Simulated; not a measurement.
## The substitutional impurity Lu_B in BP (F-43m) at charge 0

One charge state (0) of a substitutional impurity in BP (F-43m), run in a cell of 54 host atoms with 1 B taken out and 1 Lu put in.

Program: an electronic-structure code. Level of theory: plane-wave PAW DFT, r2SCAN; relaxation and single points of a defect supercell. Results are calculated unless marked as measured.

### 1. The structure

The cell holds 54 atoms: 26 B, 27 P and 1 Lu. Its edges and angles: a = 9.623 Å, b = 9.623 Å, c = 9.623 Å, α = 60.0°, β = 60.0°, γ = 60.0°. It derives from BP (space group F-43m). Nearest the centre at fractional (0.667, 0.333, 0.667): Lu47 at 0.00 Å, P22 at 1.96 Å, P40 at 1.96 Å, P24 at 1.96 Å, P28 at 1.96 Å, B41 at 3.21 Å, B35 at 3.21 Å, B29 at 3.21 Å.

Coordinates:

```xyz
54
Lattice="0.0000 6.8046 6.8046 6.8046 0.0000 6.8046 6.8046 6.8046 0.0000" Properties=species:S:1:pos:R:3 pbc="T T T"
B     0.0000    0.0000    0.0000
P     3.4023    3.4023    3.4023
B     2.2682    2.2682    0.0000
P     5.6705    5.6705    3.4023
B     4.5364    4.5364    0.0000
P     7.9386    7.9386    3.4023
B     2.2682    0.0000    2.2682
P     5.6705    3.4023    5.6705
B     4.5364    2.2682    2.2682
P     7.9386    5.6705    5.6705
B     6.8046    4.5364    2.2682
P    10.2068    7.9386    5.6705
B     4.5364    0.0000    4.5364
P     7.9386    3.4023    7.9386
B     6.8046    2.2682    4.5364
P    10.2068    5.6705    7.9386
B     9.0727    4.5364    4.5364
P    12.4750    7.9386    7.9386
B     0.0000    2.2682    2.2682
P     3.4023    5.6705    5.6705
B     2.2682    4.5364    2.2682
P     5.6705    7.9386    5.6705
B     4.5364    6.8046    2.2682
P     7.9386   10.2068    5.6705
B     2.2682    2.2682    4.5364
P     5.6705    5.6705    7.9386
B     4.5364    4.5364    4.5364
P     7.9386    7.9386    7.9386
B     6.8046    6.8046    4.5364
P    10.2068   10.2068    7.9386
B     4.5364    2.2682    6.8046
P     7.9386    5.6705   10.2068
B     6.8046    4.5364    6.8046
P    10.2068    7.9386   10.2068
B     9.0727    6.8046    6.8046
P    12.4750   10.2068   10.2068
B     0.0000    4.5364    4.5364
P     3.4023    7.9386    7.9386
B     2.2682    6.8046    4.5364
P     5.6705   10.2068    7.9386
B     4.5364    9.0727    4.5364
P     7.9386   12.4750    7.9386
B     2.2682    4.5364    6.8046
P     5.6705    7.9386   10.2068
B     4.5364    6.8046    6.8046
P     7.9386   10.2068   10.2068
Lu    6.8046    9.0727    6.8046
P    10.2068   12.4750   10.2068
B     4.5364    4.5364    9.0727
P     7.9386    7.9386   12.4750
B     6.8046    6.8046    9.0727
P    10.2068   10.2068   12.4750
B     9.0727    9.0727    9.0727
P    12.4750   12.4750   12.4750
```

Screening for the image-charge correction: ε∞ = 9.31, ε0 = 9.42, computed on the host (DFPT, PBEsol, on the r2SCAN cell), and a cell off the functional's own equilibrium shifts the ionic part.

The cell's shortest repeat is 9.6 Å.

### 2. Relaxation, r2SCAN

Random displacements of about 0.05 Å break the site symmetry at the start, so that the relaxation can reach a distorted minimum if there is one. Forces are taken on a 2×2×2 shifted mesh.

Contents of q0.relax/input.yaml:

```yaml
crystal:
  lattice:
    - [0.0, 2.26818541, 2.26818541]
    - [2.26818541, 0.0, 2.26818541]
    - [2.26818541, 2.26818541, 0.0]
  atoms:
    - { symbol: B, position: [0.0, 0.0, 0.0] }
    - { symbol: P, position: [0.75, 0.75, 0.75] }
  supercell: [3, 3, 3]
  defects: [{ substitution: { at: 46, symbol: Lu } }]
basis:
  ecutwfc: 500
  xc_grid: 2
hamiltonian:
  xc: r2scan
  pseudopotentials: { kind: paw, paw: { folder: soft_1 } }
kpoints:
  mp_grid: { grid: [2, 2, 2], shift: [0.5, 0.5, 0.5] }
scf:
  occupations: { method: fixed }
  max_iter: 60
output:
  forces: true
  charged_corrections: { epsilon: 9.31, static_epsilon: 9.42 }
relax:
  f_tol: 0.02
  max_steps: 80
  random_displacement: { amplitude: 0.05, seed: 9696 }
checkpoint:
  write: "../q0.relax.run"
  compress: false
  write_wavefunctions: true
  write_every: 100000
```

Command:

```
dft run input.yaml --threads 4 --pin off --max-ram 7536MiB --backend cpu --events-out ev --progress --plain --runs-dir out
```

Numbers of over 12 decimals in the logs are rounded to 6 here.

Output:

```text
[... repeated set-up lines and file paths are left out, and long positions are rounded to six places ...]
Engine: dft, aarch64-unknown-linux-gnu
Pseudopotentials: kind: paw
Pseudopotential: B, paw, valence charge 3, recommended cutoff 500 eV (meta_gga), soft_1/B.paw
Pseudopotential: P, paw, valence charge 5, recommended cutoff 500 eV (meta_gga), soft_1/P.paw
Pseudopotential: Lu, paw, valence charge 25, recommended cutoff 500 eV (meta_gga), soft_1/Lu.paw
Functional definition: r2SCAN
  parameter k0 = 0.174
  parameter k1 = 0.065
  parameter a1 = 4.9479
  exchange = r2scan_x(k0 = k0, k1 = k1, a1 = a1)
  correlation = r2scan_c
Crystal: 54 atoms, lattice volume = 630.129 Å³
Basis set: ecut = 500 eV, 16049 PW (Γ), exchange–correlation on 144×144×144 points (8 copies of the dense FFT grid, shifted against one another)
Bands: 173, of which v1, the nominal top of the filled ones, is band 119 counted from 1 (118 counted from 0)
Symmetry: 1 space group operations
k-points: 4 of 8 (time reversal used)
Non-local potential: B, projectors of the file, l = 0: 2, l = 1: 2, l = 2: 1
Non-local potential: P, projectors of the file, l = 0: 2, l = 1: 2, l = 2: 1
Non-local potential: Lu, projectors of the file, l = 0: 3, l = 1: 2, l = 2: 2, l = 3: 3
PAW form: soft (Blöchl's): semilocal exchange-correlation on the pseudo side does not see the compensation charge
PAW frozen core: B, regenerated for the run's functional (the file was generated under x = pbe(κ = 0.804, μ = 0.219515), c = pbe(β = 0.066725))
PAW frozen core: P, regenerated for the run's functional (the file was generated under x = pbe(κ = 0.804, μ = 0.219515), c = pbe(β = 0.066725))
PAW frozen core: Lu, regenerated for the run's functional (the file was generated under x = pbe(κ = 0.804, μ = 0.219515), c = pbe(β = 0.066725))
PAW one-centre angular grid: B, 302 points (default); XC on 223 of its mesh's 2233 points in the sphere
PAW one-centre angular grid: P, 302 points (default); XC on 160 Gauss nodes
PAW one-centre angular grid: Lu, 974 points (default); XC on 160 Gauss nodes
Initial density: superposition of atomic densities (chi_scale 0.1, normalization cell, long waves kept (reshape's long-wave potential 0.18 eV rms))
Initial wavefunctions: pseudopotential atomic-orbital guess
Functional: x = r2scan, c = r2scan; τ floored in thin density (d = 2e-4 eV/Å³)
SCF iter   1: F=—  HF=-39353.815917 eV  |F-HF|=—  |Δ(HF+E_count)|=         —  Δρ=1.08e-1  dr2=2.22e2  dr2_τ=1.02e1  ethr=3.10e-3  ⟨swp⟩=5.0  Hψ=2781  notcnv=0  defer=208
preconditioner: auto → Resta (q_TF=auto, 2.320 Å⁻¹)  ε∞=4.5  [insulator: Δε(μ)=0.114 eV  Ē_g=11.926 eV  n_scr=136 (ndim 8)  ℏωp=22.4 eV  f_vac=0.000  ε∞_Penn≈4.5]
SCF iter   2: F=—  HF=-39326.882309 eV  |F-HF|=—  |Δ(HF+E_count)|=    2.69e1  Δρ=1.65e-1  dr2=1.77e2  dr2_τ=3.94e0  ethr=3.10e-3  ⟨swp⟩=6.0  Hψ=1478  notcnv=0  defer=195
SCF iter   3: F=—  HF=-39326.824715 eV  |F-HF|=—  |Δ(HF+E_count)|=   5.76e-2  Δρ=5.92e-2  dr2=2.24e1  dr2_τ=9.02e-1  ethr=3.10e-3  ⟨swp⟩=4.0  Hψ=2058  notcnv=0  defer=206
SCF iter   4: F=—  HF=-39321.634941 eV  |F-HF|=—  |Δ(HF+E_count)|=    5.19e0  Δρ=3.96e-2  dr2=9.54e0  dr2_τ=9.67e-2  ethr=3.10e-3  ⟨swp⟩=3.0  Hψ=1226  notcnv=0  defer=201
SCF iter   5: F=—  HF=-39319.476004 eV  |F-HF|=—  |Δ(HF+E_count)|=    2.16e0  Δρ=9.60e-3  dr2=5.97e-1  dr2_τ=2.31e-2  ethr=3.10e-3  ⟨swp⟩=3.0  Hψ=1229  notcnv=0  defer=199
SCF iter   6: F=—  HF=-39319.410483 eV  |F-HF|=—  |Δ(HF+E_count)|=   6.55e-2  Δρ=1.52e-3  dr2=1.26e-2  dr2_τ=6.49e-4  ethr=2.51e-4  ⟨swp⟩=2.8  Hψ=1223  notcnv=0  defer=207
SCF iter   7: F=—  HF=-39319.418030 eV  |F-HF|=—  |Δ(HF+E_count)|=   7.55e-3  Δρ=1.25e-3  dr2=9.23e-3  dr2_τ=6.49e-5  ethr=5.30e-6  ⟨swp⟩=3.0  Hψ=1059  notcnv=0  defer=208
SCF iter   8: F=—  HF=-39319.416564 eV  |F-HF|=—  |Δ(HF+E_count)|=   1.47e-3  Δρ=6.31e-4  dr2=2.42e-3  dr2_τ=5.27e-6  ethr=3.88e-6  ⟨swp⟩=2.0  Hψ=820  notcnv=0  defer=208
SCF iter   9: F=—  HF=-39319.416076 eV  |F-HF|=—  |Δ(HF+E_count)|=   4.88e-4  Δρ=3.40e-4  dr2=7.02e-4  dr2_τ=9.27e-7  ethr=1.02e-6  ⟨swp⟩=2.0  Hψ=988  notcnv=0  defer=208
SCF iter  10: F=—  HF=-39319.415913 eV  |F-HF|=—  |Δ(HF+E_count)|=   1.63e-4  Δρ=1.04e-4  dr2=6.45e-5  dr2_τ=7.43e-8  ethr=2.95e-7  ⟨swp⟩=2.0  Hψ=1090  notcnv=0  defer=208
SCF iter  11: F=-39319.415896 eV  HF=-39319.415896 eV  |F-HF|=3.85e-7  |Δ(HF+E_count)|=   1.63e-5  Δρ=9.58e-6  dr2=4.81e-7  dr2_τ=1.19e-8  ethr=4.20e-9  ⟨swp⟩=5.0  Hψ=2675  notcnv=0
SCF 1 converged in 11 iterations: F = -39319.415896 eV  dr2 = 4.81e-7
  greatest PAW one-centre occupation: 0.998 electrons in one spin orbital (limit 2), on the Lu atom at site 46 (counted from 0), in its partial waves of l = 0
relax step   1: F+E_penalty+E_count = -39319.41589582 eV  Δ(F+E_penalty+E_count) = +0.000e0 eV  max|allowed force component| = 1.044e1 eV/Å  Δτ_max = 0.0000 Å  (11 SCF iters, dr2 threshold 1.00e-5 eV, accepted)
[... the SCF cycles and remarks between the steps are left out from here to the last step ...]
relax step   2: F+E_penalty+E_count = -39328.34694389 eV  Δ(F+E_penalty+E_count) = -8.931e0 eV  max|allowed force component| = 4.845e0 eV/Å  Δτ_max = 0.1975 Å  (6 SCF iters, dr2 threshold 1.00e-4 eV, accepted)
relax step   3: F+E_penalty+E_count = -39332.22331140 eV  Δ(F+E_penalty+E_count) = -3.876e0 eV  max|allowed force component| = 1.075e0 eV/Å  Δτ_max = 0.1974 Å  (7 SCF iters, dr2 threshold 1.00e-4 eV, accepted)
relax step   4: F+E_penalty+E_count = -39332.56120500 eV  Δ(F+E_penalty+E_count) = -3.379e-1 eV  max|allowed force component| = 3.986e-1 eV/Å  Δτ_max = 0.2000 Å  (6 SCF iters, dr2 threshold 7.22e-5 eV, accepted)
relax step   5: F+E_penalty+E_count = -39332.66936088 eV  Δ(F+E_penalty+E_count) = -1.082e-1 eV  max|allowed force component| = 4.072e-1 eV/Å  Δτ_max = 0.1420 Å  (7 SCF iters, dr2 threshold 9.93e-6 eV, accepted)
relax step   6: F+E_penalty+E_count = -39332.81951793 eV  Δ(F+E_penalty+E_count) = -1.502e-1 eV  max|allowed force component| = 3.464e-1 eV/Å  Δτ_max = 0.1959 Å  (7 SCF iters, dr2 threshold 2.28e-5 eV, accepted)
relax step   7: F+E_penalty+E_count = -39332.89274453 eV  Δ(F+E_penalty+E_count) = -7.323e-2 eV  max|allowed force component| = 2.662e-1 eV/Å  Δτ_max = 0.1556 Å  (6 SCF iters, dr2 threshold 8.68e-5 eV, accepted)
relax step   8: F+E_penalty+E_count = -39332.92422195 eV  Δ(F+E_penalty+E_count) = -3.148e-2 eV  max|allowed force component| = 3.196e-1 eV/Å  Δτ_max = 0.1193 Å  (6 SCF iters, dr2 threshold 4.19e-5 eV, accepted)
relax step   9: F+E_penalty+E_count = -39333.00559620 eV  Δ(F+E_penalty+E_count) = -8.137e-2 eV  max|allowed force component| = 1.032e-1 eV/Å  Δτ_max = 0.2000 Å  (7 SCF iters, dr2 threshold 6.03e-5 eV, accepted)
relax step  10: F+E_penalty+E_count = -39332.98362162 eV  Δ(F+E_penalty+E_count) = +2.197e-2 eV  max|allowed force component| = 3.464e-1 eV/Å  Δτ_max = 0.1967 Å  (8 SCF iters, dr2 threshold 1.11e-6 eV, rejected (line search))
relax step  11: F+E_penalty+E_count = -39333.01741541 eV  Δ(F+E_penalty+E_count) = -1.182e-2 eV  max|allowed force component| = 1.088e-1 eV/Å  Δτ_max = 0.0960 Å  (8 SCF iters, accepted)
relax step  12: F+E_penalty+E_count = -39333.01975146 eV  Δ(F+E_penalty+E_count) = -2.336e-3 eV  max|allowed force component| = 1.992e-2 eV/Å  Δτ_max = 0.0235 Å  (6 SCF iters, dr2 threshold 1.23e-6 eV, accepted)
iter 1 solved again at ethr=3.16e-10 eV; its pass at ethr=3.10e-3 eV (dr2=7.51e-7 eV) is discarded
SCF iter   1: F=—  HF=-39333.019751 eV  |F-HF|=—  |Δ(HF+E_count)|=         —  Δρ=1.53e-5  dr2=7.51e-7  dr2_τ=6.30e-8  ethr=3.16e-10  ⟨swp⟩=1.0  Hψ=1624  notcnv=0  defer=207
SCF iter   2: F=—  HF=-39333.019752 eV  |F-HF|=—  |Δ(HF+E_count)|=   4.55e-7  Δρ=1.09e-5  dr2=3.78e-7  dr2_τ=2.49e-8  ethr=3.16e-10  ⟨swp⟩=2.0  Hψ=984  notcnv=0  defer=207
SCF iter   3: F=—  HF=-39333.019752 eV  |F-HF|=—  |Δ(HF+E_count)|=   2.09e-7  Δρ=6.67e-6  dr2=1.45e-7  dr2_τ=9.62e-9  ethr=1.59e-10  ⟨swp⟩=2.0  Hψ=984  notcnv=0  defer=207
SCF iter   4: F=-39333.019752 eV  HF=-39333.019752 eV  |F-HF|=2.84e-9  |Δ(HF+E_count)|=   2.94e-8  Δρ=1.02e-6  dr2=4.40e-9  dr2_τ=4.45e-10  ethr=4.20e-11  ⟨swp⟩=5.0  Hψ=2331  notcnv=0
SCF 13 converged in 4 iterations: F = -39333.019752 eV  dr2 = 4.40e-9
relax step  13: F+E_penalty+E_count = -39333.01975178 eV  Δ(F+E_penalty+E_count) = -3.198e-7 eV  max|allowed force component| = 1.983e-2 eV/Å  Δτ_max = 0.0000 Å  (4 SCF iters, accepted)
NSCF: frozen V_eff on 4 k-points
the band table was solved once a step of the walk had ended and its energy, with any forces and stress, was formed, with the checks that follow a solve (3936 applications of the Hamiltonian). They found nothing against the state; [...]
iter 1 solved again at ethr=1.85e-12 eV; its pass at ethr=3.10e-3 eV (dr2=4.40e-9 eV) is discarded
SCF iter   1: F=—  HF=-39333.019752 eV  |F-HF|=—  |Δ(HF+E_count)|=         —  Δρ=1.02e-6  dr2=4.41e-9  dr2_τ=4.45e-10  ethr=1.85e-12  ⟨swp⟩=2.0  Hψ=2396  notcnv=0
SCF iter   2: F=-39333.019752 eV  HF=-39333.019752 eV  |F-HF|=6.26e-10  |Δ(HF+E_count)|=   3.40e-9  Δρ=7.90e-7  dr2=2.11e-9  dr2_τ=7.37e-11  ethr=1.85e-12  ⟨swp⟩=3.0  Hψ=1660  notcnv=0
SCF 14 converged in 2 iterations: F = -39333.019752 eV  dr2 = 2.11e-9
NSCF: frozen V_eff on 4 k-points
the band table was solved once a step of the walk had ended and its energy, with any forces and stress, was formed, with the checks that follow a solve (2526 applications of the Hamiltonian). They found nothing against the state; [...]
SCF converged after 2 iterations
Free energy (F): -39333.019752 eV
Harris-Foulkes:  -39333.019752 eV  (|F-HF|=6.26e-10)
Internal energy: -39333.019752 eV  (E = F + TS)
E sigma→0 (E₀):  -39333.019752 eV
Fermi energy:    10.267852 eV
--- Per-component energies (eV) ---
  E_band       = 533.115953
  E_kinetic    = 3668.177580
  E_local      = -11020.920186  (includes V_loc(G=0)·N_el)
  E_nonlocal   = 1717.610271
  E_hartree    = 4608.268269
  E_xc         = -2928.175456
  E_vxc        = -3207.521456  (∫ρ·V_xc dr)
  E_paw        = -24781.785873  (= ΣΔE_a)
  E_vpaw       = 10.443196  (= ΣTr[D̂ρ^β])
  E_aug_tail   = -0.000004  (compensation charges beyond the density's cutoff)
  E_vtau       = 148.788457  (kinetic-family band-sum trace: ∫τ·v_τ [+ j·A + Jᵃ·Aᵃ] dr)
  E_ewald      = -10593.935219
  E_core_change = -2.259134  (= ΣΔE_core)
  E_smearing   = -0.000000  (= −TS)
  E_closure    = 0.000000  (closes the sum)
  Σ components = -39333.019752   (vs F -39333.019752, Δ=0.00e0)
--- Forces (eV/Å), atoms counted from 1 ---
  atom   1  B      0.00038340     0.00330240     0.00023612
  atom   2  P     -0.01292240     0.00555005     0.00439770
  [... 19 atoms left out ...]
  atom  22  P      0.01216395    -0.00756829     0.00807649
  [... 1 atom left out ...]
  atom  24  P      0.01632111    -0.00186151    -0.00512646
  atom  25  B     -0.00207994    -0.00250015     0.00374819
  [... 2 atoms left out ...]
  atom  28  P     -0.00180109     0.00393628     0.00810670
  atom  29  B     -0.00838551    -0.00294146    -0.00824209
  [... 5 atoms left out ...]
  atom  35  B      0.00192494     0.00003646    -0.00083168
  [... 4 atoms left out ...]
  atom  40  P      0.00056862    -0.00303542     0.00136265
  atom  41  B      0.01663405     0.01399698     0.01986245
  [... 3 atoms left out ...]
  atom  45  B     -0.00034871     0.00184888    -0.00243064
  [... 1 atom left out ...]
  atom  47  Lu    -0.00091681    -0.00849318    -0.00311181
  [... 7 atoms left out ...]
  max |Σ_I F_I| component: 6.08e-3 eV/Å
--- Band table (eV) ---
  k-point 0: bands = ["-46.8726", "-17.2606", "-17.1877", "-17.0591", [... 165 left out ...] "16.2515", "16.3917", "16.4800", "16.6821"]
  k-point 1: bands = ["-46.8726", "-17.2606", "-17.1877", "-17.0591", [... 165 left out ...] "16.0695", "16.1443", "16.2305", "16.2417"]
  [... further k-points left out ...]
--- Relaxed structure (13 steps of the walk, 12 accepted, 0 SCFs on fresh bases) ---
  F+E_penalty+E_count = -39333.01975178 eV   max|allowed force component| = 1.983e-2 eV/Å
  atoms:
    - { symbol: B, position: [-0.000383, 0.004716, 0.000131] }
    - { symbol: P, position: [0.249228, 0.255142, 0.249884] }
    [... 19 atoms left out ...]
    - { symbol: P, position: [0.542428, 0.216047, 0.542935] }
    [... 1 atom left out ...]
    - { symbol: P, position: [0.566680, 0.249399, 0.959442] }
    - { symbol: B, position: [0.326454, 0.338703, 0.007330] }
    [... 2 atoms left out ...]
    - { symbol: P, position: [0.583482, 0.575883, 0.584153] }
    - { symbol: B, position: [0.325264, 0.339358, 0.671996] }
    [... 5 atoms left out ...]
    - { symbol: B, position: [0.335097, 0.668264, 0.666459] }
    [... 4 atoms left out ...]
    - { symbol: P, position: [0.959183, 0.249444, 0.567171] }
    - { symbol: B, position: [0.666112, -0.012487, 0.666684] }
    [... 3 atoms left out ...]
    - { symbol: B, position: [0.671469, 0.339238, 0.325686] }
    [... 1 atom left out ...]
    - { symbol: Lu, position: [0.678807, 0.239091, 0.678996] }
    [... 7 atoms left out ...]
```

It took 6.5 min on 4 threads of Arm Neoverse V1, shared host; peak memory 3.2 GiB; 25 min of CPU time.

Relaxation path:

```tsv
step	energy less that of the first step (eV)	largest force component (eV/Å)
1	0.0000	10.4422
2	-8.9310	4.8455
3	-12.8074	1.0751
4	-13.1453	0.3986
5	-13.2535	0.4072
6	-13.4036	0.3464
7	-13.4768	0.2662
8	-13.5083	0.3196
9	-13.5897	0.1032
10	-13.5677	0.3464
11	-13.6015	0.1088
12	-13.6039	0.0199
13	-13.6039	0.0198
```

Relaxation step 10 was tried and not accepted.

The atoms that moved most (Å, from the sites as typed, ahead of the random displacement, the mean shift of all atoms taken out):

```tsv
atom	dx	dy	dz	length
P22	-0.509	-0.556	-0.509	0.909
Lu47	-0.560	0.164	-0.558	0.808
P40	-0.117	0.177	0.286	0.356
P24	0.284	0.175	-0.117	0.354
B41	-0.088	-0.006	-0.088	0.125
B11	0.060	0.046	0.072	0.105
B43	0.071	0.045	0.060	0.103
P34	-0.063	-0.002	-0.063	0.090
```

The largest force component ends at 0.0198 eV/Å, within the tolerance of 0.02 eV/Å. The energy fell by 13.60 eV, counted from the randomly displaced start.

Neighbours of Lu47 at the end:

```tsv
atom	distance (Å)
P40	2.389
P24	2.389
P22	2.405
B41	2.547
P28	2.662
B5	2.791
B37	2.794
P52	3.045
P36	3.048
B45	3.064
B29	3.065
```

(Part 1 of 2 ends here.)

[Logs are printed without paths, hosts, clocks, repeated set-up lines and the standing remarks that a program may print on its own settings, such as how far it seeks lower states.]

[Hosts, paths, dates, database ids (printed as entryN), source tags and the programs' standing remarks are cut or masked in the printed files.]

[A defect's name tells the site on which it was built; relaxed atoms can leave that site.]

[For some hosts the program warned that the k-mesh of the response run may be too coarse for force constants and the static dielectric constant; such warnings are not shown here.]
